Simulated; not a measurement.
# The substitutional impurity Sb_Mg in MgF2 (P4_2/mnm) at charge +2, part 2 of 2

Aim: the structure, spin and electronic states of Sb_Mg in MgF2 (P4_2/mnm) with charge +2. The model is a cell of 72 host atoms with 1 Mg taken out and 1 Sb put in.

Plane-wave PAW DFT, PBEsol; relaxation and single points of a defect supercell at fixed charge in a uniform background.

So far: The structure; Relaxation, PBEsol.

## 3. Single point on the relaxed structure

Level of this step: plane-wave PAW DFT, PBEsol; single point of a charged defect supercell on the structure relaxed with PBEsol; PAW set soft_1.

The relaxed structure is kept and the sampling changed to a 2×2×2 shifted mesh. This run also reports how far each state near the gap is spread, and the spin density at the nuclei.

The sampling is now a 2×2×2 shifted mesh.

Input file qp2_M1.point/input.yaml:

```yaml
crystal:
  checkpoint: "../qp2_M1.relax.run"
  host: checkpoint
total_charge: 2
basis:
  ecutwfc: 420
  xc_grid: 2
hamiltonian:
  xc: pbesol
  pseudopotentials: { kind: paw, paw: { folder: soft_1 }, xc_functional: pbe }
kpoints:
  mp_grid: { grid: [2, 2, 2], shift: [0.5, 0.5, 0.5] }
magnetization:
  spin_polarized: true
  initial_magnetization: 1
  spin_locking: { lock_magnetization: hard }
scf:
  occupations: { method: fermi_dirac, width: 0.01 }
  max_iter: 100
output:
  forces: true
  eigenvalues: true
  charged_corrections:
    epsilon: [2.03, 2.03, 2.06]
    static_epsilon: [5.73, 5.73, 4.84]
    defect_position: [0.5, 0.5, 0.666667]
  eigenstates: { localisation: true }
  populations: true
  efg: {}
checkpoint:
  read: "../qp2_M1.relax.run"
  write: "../qp2_M1.point.run"
  compress: false
  write_wavefunctions: false
  write_every: 100000
```

The run is started by

```console
dft run input.yaml --threads 4 --pin off --max-ram 15073MiB --backend cpu --events-out ev --progress --plain --runs-dir out
```

Numbers of over 12 decimals in the logs are rounded to 6 here.

The program printed:

```text
[...]
crystal.checkpoint: the structure is that of <dir>, a `relax` run, at its step 5: its result, under pbesol at a charge of 2 e; 72 atoms read, 0 with a starting moment; crystal.structure_sha256 for this input is
Sb: output.efg is read without spin–orbit coupling, which moves field gradients at and beside such atoms by some per cent and up to a factor of two; PAW files take it under magnetization.noncollinear and magnetization.spin_orbit
[...]
Crystal: 72 atoms, lattice volume = 791.292 Å³
Basis set: ecut = 420 eV, 15483 PW (Γ), exchange–correlation on 128×128×128 points (8 copies of the dense FFT grid, shifted against one another)
Bands: 362, of which v1, the nominal top of the filled ones, is band 290 counted from 1 (289 counted from 0)
Symmetry: 1 space group operations
[...]
k-points: 4 of 8 (time reversal used)
[...]
Stability of the state it starts from, as read at its close in the collinear treatment: not read negative (Ritz values of 1 − χ₀K, real part plus size of imaginary part, from 1.1 to 1.1, by its mixing steps under no symmetry); [...]
Starting moments: Σ|m| = 1 μB on 72 of 72 sites; this step starts from the density that it was given
[...]
iter 1 solved again at ethr=6.17e-8 eV; its pass at ethr=3.10e-3 eV (dr2=3.57e-4 eV) is discarded
[...]
SCF iter   4: F=-88931.467959 eV  HF=-88931.467959 eV  |F-HF|=2.05e-9  |Δ(HF+E_count)|=   1.52e-8  Δρ=7.19e-7 (↑7.19e-7 ↓5.49e-7)  dr2=5.56e-9  dr2_m=6.40e-10  M=1.000 μB ∫|m|=1.102 μB  ethr=1.39e-11  ⟨swp⟩=3.5  Hψ=6916  notcnv=0
SCF 1 converged in 4 iterations: F = -88931.467959 eV  dr2 = 5.56e-9
[...]
SCF converged after 4 iterations
Magnetization: 1.0000 μB (290.0000 up, 289.0000 down)
Absolute magnetization: 1.0548 μB (∫|ρ↑−ρ↓|, with the PAW one-centre terms)
[...]
Per-site moments (μB) at R_I (Å): [(1.6174906940349723e-5, 0.818657), (3.7230445913305278e-6, 0.812677), (0.000686895, 0.815514), [... 69 left out ...]
Free energy (F): -88931.467959 eV
[...]
Internal energy: -88931.467959 eV  (E = F + TS)
E sigma→0 (E₀):  -88931.467959 eV
Fermi energy:    4.351652 (↑ 6.464321, ↓ 3.564855) eV
[...]
--- Forces (eV/Å), atoms counted from 1 ---
  atom   1  Mg     0.00037162     0.00028565     0.00004781
  atom   2  Mg    -0.00025344    -0.00014427    -0.00074510
  [... 12 atoms left out ...]
  atom  15  F      0.00474900     0.00392899     0.00038626
  [... 12 atoms left out ...]
  atom  28  F     -0.00003068     0.00031649     0.00168578
  [... 5 atoms left out ...]
  atom  34  F     -0.00068214     0.00034689    -0.00084032
  atom  35  F      0.00004133    -0.00067131     0.00025765
  [... 12 atoms left out ...]
  atom  48  F     -0.00056945     0.00035543     0.00075046
  [... 5 atoms left out ...]
  atom  54  F     -0.00069074     0.00066355    -0.00089728
  [... 1 atom left out ...]
  atom  56  Mg     0.00039703    -0.00026060     0.00129396
  [... 5 atoms left out ...]
  atom  62  Mg     0.00023421    -0.00027476    -0.00122714
  [... 5 atoms left out ...]
  atom  68  Sb    -0.00124170     0.00101401     0.00010697
  [... 2 atoms left out ...]
  atom  71  F     -0.00365063    -0.00434258    -0.00005864
  [... 1 atom left out ...]
  max |Σ_I F_I| component: 9.65e-6 eV/Å
--- PAW observables at the nuclei: V_zz in 10²¹ V/m², potentials from the cell's mean, atoms counted from 1 ---
  [... 28 lines on atoms farther from the defect left out ...]
  atom  15  F  V_zz =   +11.517623   η = 0.4752   by run symmetry: allowed
            electrostatic potential = -733.954794 V   contact ρ = 3117.283740 e/Å³   contact ρ_s (e/Å³): all electrons +0.879853, valence +1.103763
  [... 24 lines on atoms farther from the defect left out ...]
  atom  28  F  V_zz =   +10.338054   η = 0.7114   by run symmetry: allowed
[...]
atom  34  F  V_zz =   +10.337556   η = 0.7113   by run symmetry: allowed
[...]
atom  35  F  V_zz =    -3.946624   η = 0.3072   by run symmetry: allowed
[...]
atom  48  F  V_zz =   +10.663396   η = 0.6775   by run symmetry: allowed
[...]
atom  54  F  V_zz =   +10.664534   η = 0.6773   by run symmetry: allowed
[...]
atom  56  Mg V_zz =    -0.757492   η = 0.6727   by run symmetry: allowed
[...]
atom  62  Mg V_zz =    -0.756892   η = 0.6730   by run symmetry: allowed
[...]
atom  68  Sb V_zz =    +6.405957   η = 0.4000   by run symmetry: allowed
[...]
atom  71  F  V_zz =   +11.519670   η = 0.4750   by run symmetry: allowed
[...]
F Makov-Payne    = n/a  (the rows are of the electrons' constant alone; dft place-levels tells what screens the charge)
[...]
--- Band table (eV; the first three rows and the last of 8) ---
[...]
[... further k-points left out ...]
--- Löwdin populations: 72 sites ---
  site symbol       q [e]    m [muB]
     0     Mg      8.3403    -0.0000
     1     Mg      8.3386    -0.0000
  [... 12 atoms left out ...]
    14      F      7.5651     0.0874
  [... 12 atoms left out ...]
    27      F      7.5665     0.0907
  [... 5 atoms left out ...]
    33      F      7.5666     0.0907
    34      F      7.7693     0.0011
  [... 12 atoms left out ...]
    47      F      7.5665     0.0811
  [... 5 atoms left out ...]
    53      F      7.5665     0.0811
  [... 1 atom left out ...]
    55     Mg      8.3396     0.0028
  [... 5 atoms left out ...]
    61     Mg      8.3396     0.0028
  [... 5 atoms left out ...]
    67     Sb     12.8973     0.4246
  [... 2 atoms left out ...]
    70      F      7.5651     0.0874
  [... 1 atom left out ...]
  spilling = 0.004231 (of n_electrons = 579.000000)
```

Elapsed: 3.4 min, on 4 threads of Arm Neoverse V1, shared host; peak memory 5.4 GiB; 13 min of CPU time.

In the SCF lines HF is the Harris–Foulkes energy and dr2 the Hartree energy of the density residual, in eV; the loop may stop once dr2 is under the threshold and the program's other checks hold. Hψ counts applications of the Hamiltonian.

Under PBEsol at a 2×2×2 shifted mesh the largest force component on this structure is 0.00 eV/Å.

States next to the filling edge at the first k-point, on the run's own zero (eigenstates.tsv). The participation number counts the atoms that a state is spread over, of 72; bands count from 0.

| spin | band | energy (eV) | occupation | participation | largest share on | share |
| --- | --- | --- | --- | --- | --- | --- |
| down | 283 | 2.259 | 1.00 | 14.5 | F40 | 0.16 |
| down | 284 | 2.281 | 1.00 | 14.8 | F24 | 0.19 |
| down | 285 | 2.316 | 1.00 | 30.7 | F69 | 0.05 |
| down | 286 | 2.366 | 1.00 | 18.2 | F6 | 0.10 |
| down | 287 | 2.410 | 1.00 | 16.7 | F58 | 0.10 |
| down | 288 | 2.557 | 1.00 | 28.2 | F58 | 0.06 |
| down | 289 | 4.570 | 0.00 | 6.3 | Sb68 | 0.31 |
| down | 290 | 9.186 | 0.00 | 5.2 | Sb68 | 0.39 |
| down | 291 | 9.814 | 0.00 | 11.3 | Sb68 | 0.23 |
| down | 292 | 10.162 | 0.00 | 12.4 | Sb68 | 0.22 |
| down | 293 | 10.585 | 0.00 | 21.6 | Sb68 | 0.17 |
| up | 284 | 2.279 | 1.00 | 14.3 | F24 | 0.20 |
| up | 285 | 2.313 | 1.00 | 30.6 | F69 | 0.05 |
| up | 286 | 2.366 | 1.00 | 18.2 | F6 | 0.10 |
| up | 287 | 2.407 | 1.00 | 16.6 | F58 | 0.10 |
| up | 288 | 2.555 | 1.00 | 28.0 | F24 | 0.06 |
| up | 289 | 4.135 | 1.00 | 6.4 | Sb68 | 0.30 |
| up | 290 | 8.801 | 0.00 | 4.8 | Sb68 | 0.40 |
| up | 291 | 9.569 | 0.00 | 7.2 | Sb68 | 0.30 |
| up | 292 | 9.954 | 0.00 | 9.7 | Sb68 | 0.26 |
| up | 293 | 10.458 | 0.00 | 38.5 | Sb68 | 0.11 |
| up | 294 | 11.486 | 0.00 | 56.4 | F41 | 0.02 |

Under PBEsol at the first k-point of a 2×2×2 shifted mesh, the highest filled state is spin up, spread over 6 of 72 atoms, and the lowest empty one, 0.44 eV above it, is spin down, spread over 6 of 72 atoms.

Löwdin populations of the atoms near the centre, and their excess over far atoms of the same element, which can also hold differences between inequivalent host sites (the log counts sites from 0):

| atom | distance from the centre (Å) | electrons | excess |
| --- | --- | --- | --- |
| Sb68 | 0.03 | 12.897 | - |
| F48 | 2.03 | 7.566 | -0.206 |
| F15 | 2.03 | 7.565 | -0.208 |
| F54 | 2.03 | 7.566 | -0.206 |
| F71 | 2.03 | 7.565 | -0.208 |
| F28 | 2.07 | 7.567 | -0.206 |
| F34 | 2.07 | 7.567 | -0.206 |
| Mg62 | 3.18 | 8.340 | 0.000 |

The largest moments in the atoms' spheres: Sb68 0.16, F28 0.10, F34 0.10, F15 0.09, F71 0.09, F48 0.09 μB.

Contact couplings A = (2/3) μ0 ge μB gN μN ρs / (2S h), for each element's most abundant magnetic isotope:

| atom | isotope | distance from the centre (Å) | contact spin density (e/Å³) | A (MHz) |
| --- | --- | --- | --- | --- |
| Sb68 | 121Sb | 0.03 | 119 | 19018.4 |
| F15 | 19F | 2.03 | 0.880 | 548.6 |
| F71 | 19F | 2.03 | 0.879 | 548.3 |
| F34 | 19F | 2.07 | 0.810 | 505.0 |
| F28 | 19F | 2.07 | 0.810 | 504.9 |
| F48 | 19F | 2.03 | 0.736 | 458.7 |
| F54 | 19F | 2.03 | 0.735 | 458.5 |
| F17 | 19F | 4.57 | 0.0214 | 13.3 |
| F69 | 19F | 4.57 | 0.0214 | 13.3 |
| F21 | 19F | 4.65 | 0.00714 | 4.5 |

From the caveats of place-levels on the PBEsol run of this state at a 2×2×2 shifted mesh, each cut to its opening words:

- charge +2 (1 μB): it parts from the run at its places by a charge that spreads by about 2.2 Å along one vector (1.6 Å or more is wide), by its potential at epsilon [2.03, 2.03, [...]
- charge +2 (1 μB): its alignment with the host at atomic sites is doubtful: the mean over the far sites moves by +0.1248 eV from their farther parts to their nearer, more than [...]
- charge +2 (1 μB): its displacements don't fall off away from the defect: farther atoms stand 0.036 Å off the host's places
- charge +2 (1 μB): flagged: stability check not made

## 4. Results

| Item | Value |
| --- | --- |
| charge | +2 |
| total moment | 1.00 μB, locked in the input |
| energy gained in the first finished relaxation of this state as set up | 2.72 eV, from the randomly displaced start |
| largest displacement from the ideal sites | 0.14 Å |
| neighbours of Sb68 | F 2.03, F 2.03, F 2.04, F 2.04, F 2.05, F 2.05 Å |
| correction by place-levels, image charge and alignment (PBEsol) | 2.12 eV |
| move of Sb68 off its site | 0.03 Å |
| highest filled state at the first k-point | spin up, spread over 6 of 72 atoms |
| lowest empty state at the first k-point | 0.44 eV above it, spin down, spread over 6 of 72 atoms |
| largest moment in an atom's sphere | 0.16 μB on Sb68 |
| largest contact hyperfine coupling | 19018 MHz (121Sb, Sb68) |

What this shows: At charge +2 the cell relaxes by 2.72 eV from its start (a figure that depends in part on that start) in its first finished relaxation; after the last one (PBEsol) atoms stand up to 0.14 Å from the ideal sites; at the first k-point the highest filled state is spread over 6 of 72 atoms and the lowest empty one lies 0.44 eV above it. place-levels (PBEsol) holds charge +2 at 1 μB, and puts (+2/+1) at 0.56 eV above the valence top, with a gap of 6.89 eV. The energy fell by 2.717 eV from the randomly displaced start; against the sites as typed, Mg67 ends farthest off, by 0.14 Å, once the mean shift is taken out. Against a neutral run at the same places, place-levels reads the difference in charge as wide (2.17 Å where it is widest against the cell, wide from 1.61 Å); the carrier so read can be that of either run. What this leaves open: PBEsol makes the gap too small and tends to spread out bound carriers; spin–orbit coupling, which can matter with heavy atoms, is left out.

[Logs are printed without paths, hosts, clocks, repeated set-up lines and the standing remarks that a program may print on its own settings, such as how far it seeks lower states.]

[Hosts, paths, dates, database ids (printed as entryN), source tags and the programs' standing remarks are cut or masked in the printed files.]

[A defect's name tells the site on which it was built; relaxed atoms can leave that site.]

[For some hosts the program warned that the k-mesh of the response run may be too coarse for force constants and the static dielectric constant; such warnings are not shown here.]
